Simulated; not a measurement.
## What LaCoO3 (Pm-3m) distorts into

Aim: this structure of LaCoO3 (Pm-3m) is to be tested for unstable modes, and one is followed downhill.

Main program and level: unnamed code; DFT PBEsol, scalar-relativistic, plane waves, PAW; PAW set soft_1.

Report form: the programs' logs are mostly left out.

**1. The starting structure**

It takes space group Pm-3m (No. 221, cubic). The conventional cell has a = 3.763 Å, b = 3.763 Å, c = 3.763 Å, α = 90.00°, β = 90.00°, γ = 90.00°. Nearest to La lie 12 O at 2.66 Å. Nearest to Co lie 6 O at 1.88 Å. Nearest to O lie 2 Co at 1.88 Å and 4 La at 2.66 Å. Farther neighbours and most contacts between anions are not listed.

**2. Response at finite wavevector**

The cell comes from relaxations at this level that are not shown. Stability and thermal properties need the whole zone. Linear response on a 2×2×2 q mesh gives force constants as far as a supercell of that size would.

input.yaml reads:

```yaml
crystal:
  lattice:
    - [3.7631097361, 0.0, 0.0]
    - [0.0, 3.7631097361, 0.0]
    - [0.0, 0.0, 3.7631097361]
  atoms:
    - { symbol: La, position: [0.0, 0.0, 0.0] }
    - { symbol: Co, position: [0.5, 0.5, 0.5] }
    - { symbol: O, position: [0.5, 0.5, 0.0] }
    - { symbol: O, position: [0.0, 0.5, 0.5] }
    - { symbol: O, position: [0.5, 0.0, 0.5] }
kpoints:
  mp_grid: { grid: [12, 12, 12] }
hamiltonian:
  xc: pbesol
  pseudopotentials: { kind: paw, paw: { folder: soft_1 }, xc_functional: pbe }
scf:
  occupations: { method: methfessel_paxton, width: 0.2 }
output:
  eigenvalues: true
phonons:
  method: dfpt
  qmesh: [2, 2, 2]
  temperatures: { t_max: 1000, t_step: 50 }
  qpath:
    path:
      - [[0.0, 0.0, 0.0], [0.0, 0.5, 0.0], [0.5, 0.5, 0.0], [0.0, 0.0, 0.0], [0.5, 0.5, 0.5], [0.0, 0.5, 0.0]]
      - [[0.5, 0.5, 0.5], [0.5, 0.5, 0.0]]
    npoints: 10
```

Started as:

```sh
dft run input.yaml --threads 4 --pin off --max-ram 10240MiB --backend cpu --events-out ev --progress --plain --runs-dir out
```

The job ended after 9.3 min (4 threads of Intel Xeon Platinum 8259CL at 2.50GHz (Skylake/Cascade Lake), shared host; peak memory 1.9 GiB).

This run has no spin polarisation, although Co can carry a moment.

This step gave:

- volume per atom: 10.66 Å³
- gap on the k-mesh: 0 eV
- sum-rule residual before enforcement: 3.87e-5 eV/Å²
- lowest frequency on the path: -223.0 cm⁻¹
- point group: m-3m
- highest frequency on the path or at a solved wavevector: 710.5 cm⁻¹
- highest optical mode at the zone centre (no LO-TO term): 577.5 cm⁻¹
- lowest optical zone-centre mode: 43.33 cm⁻¹
- lowest mode on the q mesh (acoustic modes at Γ apart): -222.9 cm⁻¹

Frequencies (cm⁻¹) solved at each irreducible wavevector; negative means imaginary. Frequencies by wavevector, by row:

| q in reciprocal lattice units | star | mode 1 | mode 2 | mode 3 | mode 4 | mode 13 | mode 14 | mode 15 |
| --- | --- | --- | --- | --- | --- | --- | --- | --- |
| 0 0 0 | 1 | 0 | 0 | 0 | 43.3 | 577.5 | 577.5 | 577.5 |
| 0 0 -0.5 | 3 | 86.4 | 86.4 | 131.2 | 131.2 | 571.6 | 571.6 | 656.2 |
| 0 -0.5 -0.5 | 3 | -196.6 | 67.5 | 67.5 | 81 | 563.5 | 632.1 | 684 |
| -0.5 -0.5 -0.5 | 1 | -222.9 | -222.9 | -222.9 | 115.3 | 627.3 | 627.3 | 710.5 |

Interpolated from a 2×2×2 q mesh, rough between the solved points. The phonon branches at the labelled points (cm⁻¹):

| point | branch 1 | branch 2 | branch 3 | branch 4 | branch 12 | branch 13 | branch 14 | branch 15 |
| --- | --- | --- | --- | --- | --- | --- | --- | --- |
| Γ | 0 | 0 | 0 | 43 | 185 | 578 | 578 | 578 |
| halfway | 70 | 70 | 98 | 98 | 275 | 574 | 574 | 616 |
| X | 86 | 86 | 131 | 131 | 353 | 572 | 572 | 656 |
| halfway | -154 | 84 | 99 | 116 | 357 | 568 | 607 | 664 |
| M | -197 | 68 | 68 | 81 | 382 | 564 | 632 | 684 |
| halfway | -124 | 81 | 110 | 112 | 306 | 571 | 602 | 628 |
| Γ | 0 | 0 | 0 | 43 | 185 | 578 | 578 | 578 |
| halfway | -146 | -50 | -50 | 109 | 301 | 599 | 599 | 640 |
| R | -223 | -223 | -223 | 115 | 359 | 627 | 627 | 710 |
| halfway | -178 | -104 | -84 | 98 | 333 | 597 | 610 | 672 |
| X | 86 | 86 | 131 | 131 | 353 | 572 | 572 | 656 |
| jump to R | -223 | -223 | -223 | 115 | 359 | 627 | 627 | 710 |
| halfway | -210 | -156 | -156 | 102 | 344 | 599 | 630 | 693 |
| M | -197 | 68 | 68 | 81 | 382 | 564 | 632 | 684 |

Symmetry leaves 4 wavevectors to solve. The lowest mode among them, the acoustic zeros apart, lies at q = (-0.5, -0.5, -0.5) and is imaginary, 222.9i cm⁻¹, so the energy falls along it.

**3. The mode frozen in, largest atomic shift 0 Å**

The mode followed lies at q = (-0.5, -0.5, -0.5) with frequency 223.0i cm⁻¹ and is 3-fold degenerate, the softest among the wavevectors solved. At small amplitude the distorted cell has space group no. 167 by a symmetry search on the positions. The undistorted cell that holds it gives the zero of energy on the same k mesh.

System of this step: LaCoO3. The structure is cubic, space group Pm-3m (No. 221). Conventional cell: a = 3.763 Å, b = 3.763 Å, c = 3.763 Å, α = 90.00°, β = 90.00°, γ = 90.00°. Nearest to La lie 12 O at 2.66 Å. Nearest to Co lie 6 O at 1.88 Å. Nearest to O lie 2 Co at 1.88 Å and 4 La at 2.66 Å. Farther neighbours and most contacts between anions are not listed.

input.yaml reads:

```yaml
crystal:
  lattice:
    - [3.7631097361, 3.7631097361, 0.0]
    - [3.7631097361, 0.0, 3.7631097361]
    - [3.7631097361, 0.0, -3.7631097361]
  atoms:
    - { symbol: La, position: [0.0, 0.5, 0.5] }
    - { symbol: La, position: [0.0, 0.0, 0.0] }
    - { symbol: Co, position: [0.5, 0.25, 0.75] }
    - { symbol: Co, position: [0.5, 0.75, 0.25] }
    - { symbol: O, position: [0.5, 0.5, 0.5] }
    - { symbol: O, position: [0.5, 0.0, 0.0] }
    - { symbol: O, position: [0.5, 0.0, 0.5] }
    - { symbol: O, position: [0.5, 0.5, 0.0] }
    - { symbol: O, position: [0.0, 0.0, 0.5] }
    - { symbol: O, position: [0.0, 0.5, 0.0] }
kpoints:
  mp_grid: { grid: [10, 10, 10] }
hamiltonian:
  xc: pbesol
  pseudopotentials: { kind: paw, paw: { folder: soft_1 }, xc_functional: pbe }
scf:
  occupations: { method: methfessel_paxton, width: 0.2 }
output:
  forces: true
  stress: true
  eigenvalues: true
```

Wall time 11 s (4 threads); peak memory 0.68 GiB; 40 s of CPU time.

Numbers from this step:

```yaml
pressure: -0.005130 GPa
energy_from_the_undistorted_cell: 0 meV/atom
```

The run ends at a pressure of -0.01 GPa.

**4. The mode frozen in, largest atomic shift 0.32 Å**

The atoms are moved along the unstable eigenvector, the largest shift by 0.32 Å, with the cell fixed.

input.yaml, the sections that differ from step 3:

```yaml
crystal:
  lattice:
    - [3.7631097361, 3.7631097361, 0.0]
    - [3.7631097361, 0.0, 3.7631097361]
    - [3.7631097361, 0.0, -3.7631097361]
  atoms:
    - { symbol: La, position: [0.0, 0.5, 0.5] }
    - { symbol: La, position: [0.0, 0.0, 0.0] }
    - { symbol: Co, position: [0.5, 0.25, 0.75] }
    - { symbol: Co, position: [0.5, 0.75, 0.25] }
    - { symbol: O, position: [0.5601295699, 0.5, 0.5] }
    - { symbol: O, position: [0.4398704301, 0.0, 0.0] }
    - { symbol: O, position: [0.4398704301, 0.0601295699, 0.5] }
    - { symbol: O, position: [0.5601295699, 0.4398704301, 0.0] }
    - { symbol: O, position: [0.0, -0.0601295699, 0.5] }
    - { symbol: O, position: [0.0, 0.5601295699, 0.0] }
# kpoints, hamiltonian, scf, output: as in step 3
```

It took 22 s on 4 threads; peak memory 0.91 GiB; 83 s of CPU time.

Numbers from this step:

| Property | Result |
| --- | --- |
| pressure | 3.580 GPa |
| energy from the undistorted cell | -31.89 meV/atom |

The energy, extrapolated to zero smearing, is -31.89 meV/atom against the undistorted cell.

The run ends at a pressure of 3.58 GPa, with forces up to 0.19 eV/Å.

**5. Energy along the mode, all amplitudes (two of the runs are shown above)**

An imaginary frequency means negative curvature, so the energy should fall and then rise again as anharmonic terms take over.

This step gave:

| Quantity | Value |
| --- | --- |
| depth at the lowest point sampled | 31.89 meV/atom |
| largest atomic shift at that point | 0.32 Å |

Energy from the parent against largest atomic shift:

| largest atomic shift (Å) | energy from the parent (meV/atom) |
| --- | --- |
| 0.000 | 0 |
| 0.040 | -1.44 |
| 0.080 | -5.49 |
| 0.140 | -14.9 |
| 0.220 | -28.4 |
| 0.320 | -31.9 |
| 0.450 | 26.7 |

Displacement at unit largest shift by atom:

| atom | x (Å) | y (Å) | z (Å) | size |
| --- | --- | --- | --- | --- |
| La1 | 0.000 | 0.000 | 0.000 | 0.000 |
| La2 | 0.000 | 0.000 | 0.000 | 0.000 |
| Co3 | 0.000 | 0.000 | 0.000 | 0.000 |
| Co4 | 0.000 | 0.000 | 0.000 | 0.000 |
| O5 | 0.707 | 0.707 | 0.000 | 1.000 |
| O6 | -0.707 | -0.707 | 0.000 | 1.000 |
| O7 | 0.000 | -0.707 | 0.707 | 1.000 |
| O8 | 0.000 | 0.707 | -0.707 | 1.000 |
| O9 | -0.707 | 0.000 | -0.707 | 1.000 |
| O10 | 0.707 | 0.000 | 0.707 | 1.000 |

The lowest of the steps tried is at 0.32 Å, 31.9 meV/atom below the parent; the bottom of the well need not coincide with a step.

**6. Relaxing from the distorted cell**

Starting from the lowest point found, all atoms and the cell are let go, so that strain and other modes of the same symmetry can join in.

Changes to input.yaml since step 4:

```diff
@@ -27 +27,6 @@
   eigenvalues: true
+relax:
+  adjacent_minimum: "off"
+  f_tol: 0.002
+  max_steps: 120
+  cell: { stress_tol: 0.03 }
```

It took 2.6 min on 4 threads; peak memory 0.97 GiB; 10 min of CPU time.

The steps of the relaxation:

| step | energy less that of the first step (eV) | largest force component (eV/Å) | pressure (GPa) | volume (Å³) |
| --- | --- | --- | --- | --- |
| 1 | 0.0000 | 0.1346 | 3.58 | 106.58 |
| 2 | -0.0639 | 0.0265 | 0.18 | 107.76 |
| 3 | -0.0663 | 0.0083 | 0.05 | 107.88 |
| 4 | -0.0663 | 0.0050 | 0.04 | 107.89 |
| 5 | -0.0662 | 0.0000 | -0.01 | 107.94 |
| 6* | -0.0719 | 0.0001 | 0.08 | 107.94 |
| 7 | -0.0719 | 0.0001 | 0.00 | 107.98 |
| 8* | -0.0720 | 0.0001 | 0.00 | 107.98 |

Relaxation steps marked * repeat the geometry before them on a plane-wave basis chosen anew for their cell, so energy and pressure can jump there.

The run keeps the 12 symmetry operations that it works with, so distortions that break them were not tested.

| conventional cell, symmetrised | before | after | change |
| --- | --- | --- | --- |
| a (Å) | 5.322 | 5.402 | +1.5 % |
| b (Å) | 5.322 | 5.402 | +1.5 % |
| c (Å) | 13.036 | 12.816 | -1.7 % |
| volume (Å³/atom) | 10.66 | 10.80 | +1.3 % |

Numbers from this step:

| Quantity | Value |
| --- | --- |
| pressure | 8.24e-4 GPa |
| volume per atom | 10.80 Å³ |

The distorted start has space group R-3c; the relaxation ends in R-3c.

**7. The new phase in its own primitive cell**

The relaxed structure is symmetrised, reduced to its primitive cell and relaxed tightly, as its phonons need.

input.yaml reads:

```yaml
crystal:
  lattice:
    - [2.7011824764, 1.5595284299, 4.2720562167]
    - [-2.7011824764, 1.5595284299, 4.2720562167]
    - [0.0, -3.1190568598, 4.2720562167]
  atoms:
    - { symbol: La, position: [0.25, 0.25, 0.25] }
    - { symbol: La, position: [0.75, 0.75, 0.75] }
    - { symbol: Co, position: [0.5, 0.5, 0.5] }
    - { symbol: Co, position: [0.0, 0.0, 0.0] }
    - { symbol: O, position: [0.8087463532, 0.25, 0.6912536468] }
    - { symbol: O, position: [0.1912536468, 0.75, 0.3087463532] }
    - { symbol: O, position: [0.25, 0.6912536468, 0.8087463532] }
    - { symbol: O, position: [0.75, 0.3087463532, 0.1912536468] }
    - { symbol: O, position: [0.6912536468, 0.8087463532, 0.25] }
    - { symbol: O, position: [0.3087463532, 0.1912536468, 0.75] }
kpoints:
  mp_grid: { grid: [9, 9, 9] }
hamiltonian:
  xc: pbesol
  pseudopotentials: { kind: paw, paw: { folder: soft_1 }, xc_functional: pbe }
scf:
  occupations: { method: methfessel_paxton, width: 0.2 }
output:
  forces: true
  stress: true
  eigenvalues: true
relax:
  adjacent_minimum: "off"
  f_tol: 0.001
  max_steps: 60
  cell: { stress_tol: 0.01 }
```

Run time: 44 s. Hardware: 4 threads; peak memory 0.85 GiB.

Little changed from the start: no atom moved by 0.005 Å and no cell edge by 0.1 %.

Numbers from this step:

```
pressure : 0.001875 GPa
```

The largest force component left is 0.21 meV/Å and the pressure is 0.002 GPa, within the tolerances set. The cell now holds 10.80 Å³/atom.

**8. Modes of the new phase, k-mesh 9×9×9**

A relaxed structure may still be a saddle point, so its zone-centre modes are computed. No field response is asked, since the mesh shows no gap.

input.yaml, the sections that differ from step 7:

```yaml
crystal:
  lattice:
    - [2.7012444985, 1.5595642384, 4.271747733]
    - [-2.7012444985, 1.5595642384, 4.271747733]
    - [0.0, -3.1191284768, 4.271747733]
  atoms:
    - { symbol: La, position: [0.25, 0.25, 0.25] }
    - { symbol: La, position: [0.75, 0.75, 0.75] }
    - { symbol: Co, position: [0.5, 0.5, 0.5] }
    - { symbol: Co, position: [0.0, 0.0, 0.0] }
    - { symbol: O, position: [0.8087561184, 0.25, 0.6912438816] }
    - { symbol: O, position: [0.1912438816, 0.75, 0.3087561184] }
    - { symbol: O, position: [0.25, 0.6912438816, 0.8087561184] }
    - { symbol: O, position: [0.75, 0.3087561184, 0.1912438816] }
    - { symbol: O, position: [0.6912438816, 0.8087561184, 0.25] }
    - { symbol: O, position: [0.3087561184, 0.1912438816, 0.75] }
output:
  eigenvalues: true
phonons:
  method: dfpt
# kpoints, hamiltonian, scf: as in step 7
# relax: removed
```

The job ended after 10 min (4 threads; peak memory 6.5 GiB).

The run was cut off at the time limit after its SCF cycle had converged; no result of it is taken.

The program's message: “Warning:”

**9. Outcome**

```json
{
  "unstable mode of the parent": "q = (-0.5, -0.5, -0.5), 223i cm⁻¹",
  "depth at the lowest point sampled": "31.9 meV/atom",
  "largest atomic shift at that point": "0.32 Å",
  "space group reached (within 0.01 Å)": "R-3c",
  "energy gained over the parent (first relaxation, on the mesh of the frozen mode)": "39.1 meV/atom",
  "volume per atom, phase reached": "10.8 Å³"
}
```

Along this mode the structure falls into R-3c, 39.1 meV/atom below the parent. At the parent's cell the well is 31.89 meV/atom deep on the steps tried, with its lowest point at a shift of 0.32 Å. Relaxing atoms and cell changes the gain by +7.20 meV/atom against the lowest step (energies at zero smearing). The modes of the phase reached were not computed on this path. Of the 2 patterns followed to their end from this parent, this one reaches the lowest energy. Each path keeps the symmetry of its pattern, so a lower phase may lie along a pattern not tried. The q mesh stands for a supercell only 7.5 Å across, so branches between the solved wavevectors are rough. With no gap, or one that is small against the smearing, the frequencies hang on the k mesh and the smearing, most of all near Kohn anomalies. The phonon runs are without spin polarisation, although Co often carries a moment. Spin-orbit coupling is left out, which can matter for the heavy elements here. The PAW files were made for PBE and serve the other functionals too.

[Logs are printed without paths, hosts, clocks, repeated set-up lines and the standing remarks that a program may print on its own settings, such as how far it seeks lower states.]

[Hosts, paths, dates, database ids (printed as entryN), source tags and the programs' standing remarks are cut or masked in the printed files.]
